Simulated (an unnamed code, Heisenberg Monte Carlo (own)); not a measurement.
## RbFeF3: checking a spin model with pencil and paper

Task: from a short table of exchange couplings for RbFeF3, derive the molecular field and what follows from it.

Method: PBEsol with U = 4.5 eV on Fe d; plane-wave spin-polarised DFT, collinear, default PAW files, exchange couplings from one run's states, in the unnamed code.

In doubt: couplings from runs with rigid moments are approximate, which bears on exchange couplings and what follows from them.

## (1) Set-up

It takes space group Pm-3m (No. 221, cubic). The conventional cell has a = 4.221 Å, b = 4.221 Å, c = 4.221 Å, α = 90.00°, β = 90.00°, γ = 90.00°. Nearest to Rb lie 12 F at 2.98 Å. Nearest to Fe lie 6 F at 2.11 Å. Nearest to F lie 2 Fe at 2.11 Å and 4 Rb at 2.98 Å. Farther neighbours and most contacts between anions are not listed.

## (2) Given

input.yaml

```yaml
crystal:
  lattice:
    - [8.44139, 0.0, 0.0]
    - [4.220695, 4.220695, 0.0]
    - [4.220695, 0.0, 4.220695]
  atoms:
    - { symbol: Rb, position: [0.0, 0.0, 0.0] }
    - { symbol: Rb, position: [0.5, 0.0, 0.0] }
    - { symbol: Fe, position: [0.75, 0.5, 0.5], spin: 3.5 }
    - { symbol: Fe, position: [0.25, 0.5, 0.5], spin: -3.5 }
    - { symbol: F, position: [0.5, 0.5, 0.5] }
    - { symbol: F, position: [0.0, 0.5, 0.5] }
    - { symbol: F, position: [0.0, 0.0, 0.5] }
    - { symbol: F, position: [0.5, 0.0, 0.5] }
    - { symbol: F, position: [0.0, 0.5, 0.0] }
    - { symbol: F, position: [0.5, 0.5, 0.0] }
magnetization:
  spin_polarized: true
kpoints:
  mp_grid: { grid: [3, 6, 6] }
  band_path:
    path:
      - [0.0, 0.0, 0.0]
      - [0.0, 0.5, 0.0]
      - [0.25, 0.625, 0.25]
      - [0.75, 0.75, 0.375]
      - [0.0, 0.0, 0.0]
      - [0.5, 0.5, 0.5]
      - [0.5, 0.75, 0.25]
    npoints: 11
hamiltonian:
  xc: pbesol
  hubbard:
    sites: [{ species: Fe, l: d, u_eff: 4.5, starting_ns: occupation_matrices }]
    projectors: ortho-atomic
scf:
  occupations: { method: fermi_dirac, width: 0.1 }
  lower_state_search: "off"
output:
  write_bands: true
  eigenstates:
    nscf_kmesh: { grid: [4, 8, 8] }
    top_band: c92
    exchange_couplings: { magnetic: [{ species: Fe }] }
checkpoint:
  read: ground.run
```

On the command line:

```bash
$ dft run input.yaml --threads 8 --pin off --max-ram 15360MiB --backend cpu --events-out ev --progress --plain --runs-dir out
```

Numbers of over 12 decimals in the logs are rounded to 6 here.

The log of the run:

```text
[...]
k-point 0 ↑: bands = [... 42 lower, 3.3835, 3.8378, 4.1969, 5.5882, 9.1534, 9.6408, 9.7720, 10.4312, ... 10 higher]
  k-point 1 ↑: bands = [... 42 lower, 3.5160, 3.8516, 4.1933, 5.5777, 9.5843, 9.6726, 9.7778, 10.3531, ... 10 higher]
  k-point 2 ↑: bands = [... 42 lower, 3.6352, 3.6833, 4.1517, 5.5746, 9.6375, 9.7973, 9.9856, 10.9275, ... 10 higher]
  k-point 39 ↓: bands = [... 42 lower, 3.7471, 3.8066, 4.1412, 5.5775, 9.6109, 9.7987, 10.1336, 10.9119, ... 10 higher]
Occupation matrices written to <dir>
[key lines of the parts left out:]
SCF converged after 10 iterations
Magnetization: 0.0000 μB (46.0000 up, 46.0000 down)
Free energy (F): -20138.555761 eV
Fermi energy:    7.553108 eV
```

Elapsed: 10 min, on 8 threads of Intel Xeon at 2.70GHz, shared host; peak memory 3 GiB; 77 min of CPU time.

This run about the antiferromagnetic state, at constrained moments, gave the couplings below. The convention is E = −Σ J_ij e_i·e_j over ordered pairs of unit vectors, so every pair counts twice and J > 0 favours parallel moments. The Fe atoms that carry the moments see the same couplings, so one of them stands for all; s is +1 for neighbours whose moment is parallel in this state and −1 for opposed ones.

| distance (Å) | neighbours z | s | J (meV) |
| --- | --- | --- | --- |
| 4.22 | 6 | -1 | -2.61 |
| 5.97 | 4 | +1 | -0.0287 |
| 5.97 | 8 | +1 | -0.0356 |

Shells beyond 5.97 Å are left out: from this cut on the running sum stays, over the next shells, within 2.5 % of the sum out to 10.3 Å, so closeness to the program's value is partly built in; the exercise shows the formula.

## (3) The molecular field

In mean field each spin sees h = 2 J₀ m along its own direction, with J₀ = Σ z s J (the 2 comes from counting each pair twice). For classical unit spins m = coth x − 1/x with x = h/k_BT, which is x/3 for small x, so order sets in at k_BT = 2 J₀/3.

| distance (Å) | z × s × J | term (meV) | running J₀ (meV) | 2 J₀/3k_B (K) |
| --- | --- | --- | --- | --- |
| 4.22 | 6 × (-1) × (-2.61) | 15.7 | 15.7 | 121 |
| 5.97 | 4 × (+1) × (-0.0287) | -0.115 | 15.5 | 120 |
| 5.97 | 8 × (+1) × (-0.0356) | -0.285 | 15.3 | 118 |

With k_B = 0.08617 meV/K: T = 2 × 15.26 / (3 × 0.08617) = 118 K. The program, summing all shells, gives 119 K.

## (4) Energies of other orders

The energy of a collinear order is −Σ z s J a spin, with the signs s of that order. Summed by program over every pair out to 10.3 Å, against the free energies of self-consistent runs at a smearing of 0.1 eV (meV a magnetic atom, above «antiferro q=(1/2,1/2,1/2) +−»; q in fractions of the reciprocal vectors of the smallest cell):

| typed order | from the couplings | self-consistent | largest moment (μB) |
| --- | --- | --- | --- |
| antiferro q=(0,1/2,1/2) +− | 9.94 | 9.47 | 3.49 |
| antiferro q=(0,0,1/2) +− | 20.4 | 20.0 | 3.49 |
| ferro + | 31.4 | 31.3 | 3.50 |

## (5) Outcome

| Quantity | Value |
| --- | --- |
| J₀ from the table | 15.3 meV |
| mean-field temperature by hand | 118 K |
| mean-field temperature of the program | 119 K |

The table gives J₀ = 15.3 meV and a mean-field temperature of 118 K, 0.74 % from the program's value. Summed by distance, the neighbours at 4.22 Å support the order most, with 15.7 meV. The couplings miss the energies of the other orders by up to 5 %; leaving out the last 1 Å of pairs moves the sums by under 0.01 meV. Fluctuations lower the estimate: 77.9 K by Tyablikov, 81.3 K by Monte Carlo (own code), smoothed heat-capacity peak and 89.2 K by its susceptibility peak, against 119 K in mean field.

Caveats: In sibling runs with other settings (the kind of rotation, the Hubbard U, the functional and Hund's J; 7 of 7 at rigid moments) the mean-field temperature, where this order stays the lowest by its couplings, runs from 90.0 to 196 K; it is not, or not firmly, in 1 (U = 0). This exercise is set only for crystals whose listed pairs give the program's mean-field value within 4 %, so that agreement is no test of the method. Temperatures are for classical spins of fixed length. The cell is a computed entry of a database, at its computed volume; whether it is the phase that this substance takes at low temperature was not checked, so the results belong to this structure alone. The program's own search for lower states was off in the run that this rests on.

[Logs and program files are shortened in this print: banners, set-up blocks, solver, clock and traceback lines can be left out without a mark of their own.]

[Logs are printed without paths, hosts, clocks, repeated set-up lines and the standing remarks that a program may print on its own settings, such as how far it seeks lower states.]

[Hosts, paths, dates, database ids (printed as entryN), source tags and the programs' standing remarks are cut or masked in the printed files.]

[Where a cell is said to come from a database of computed structures, the database is the Materials Project.]
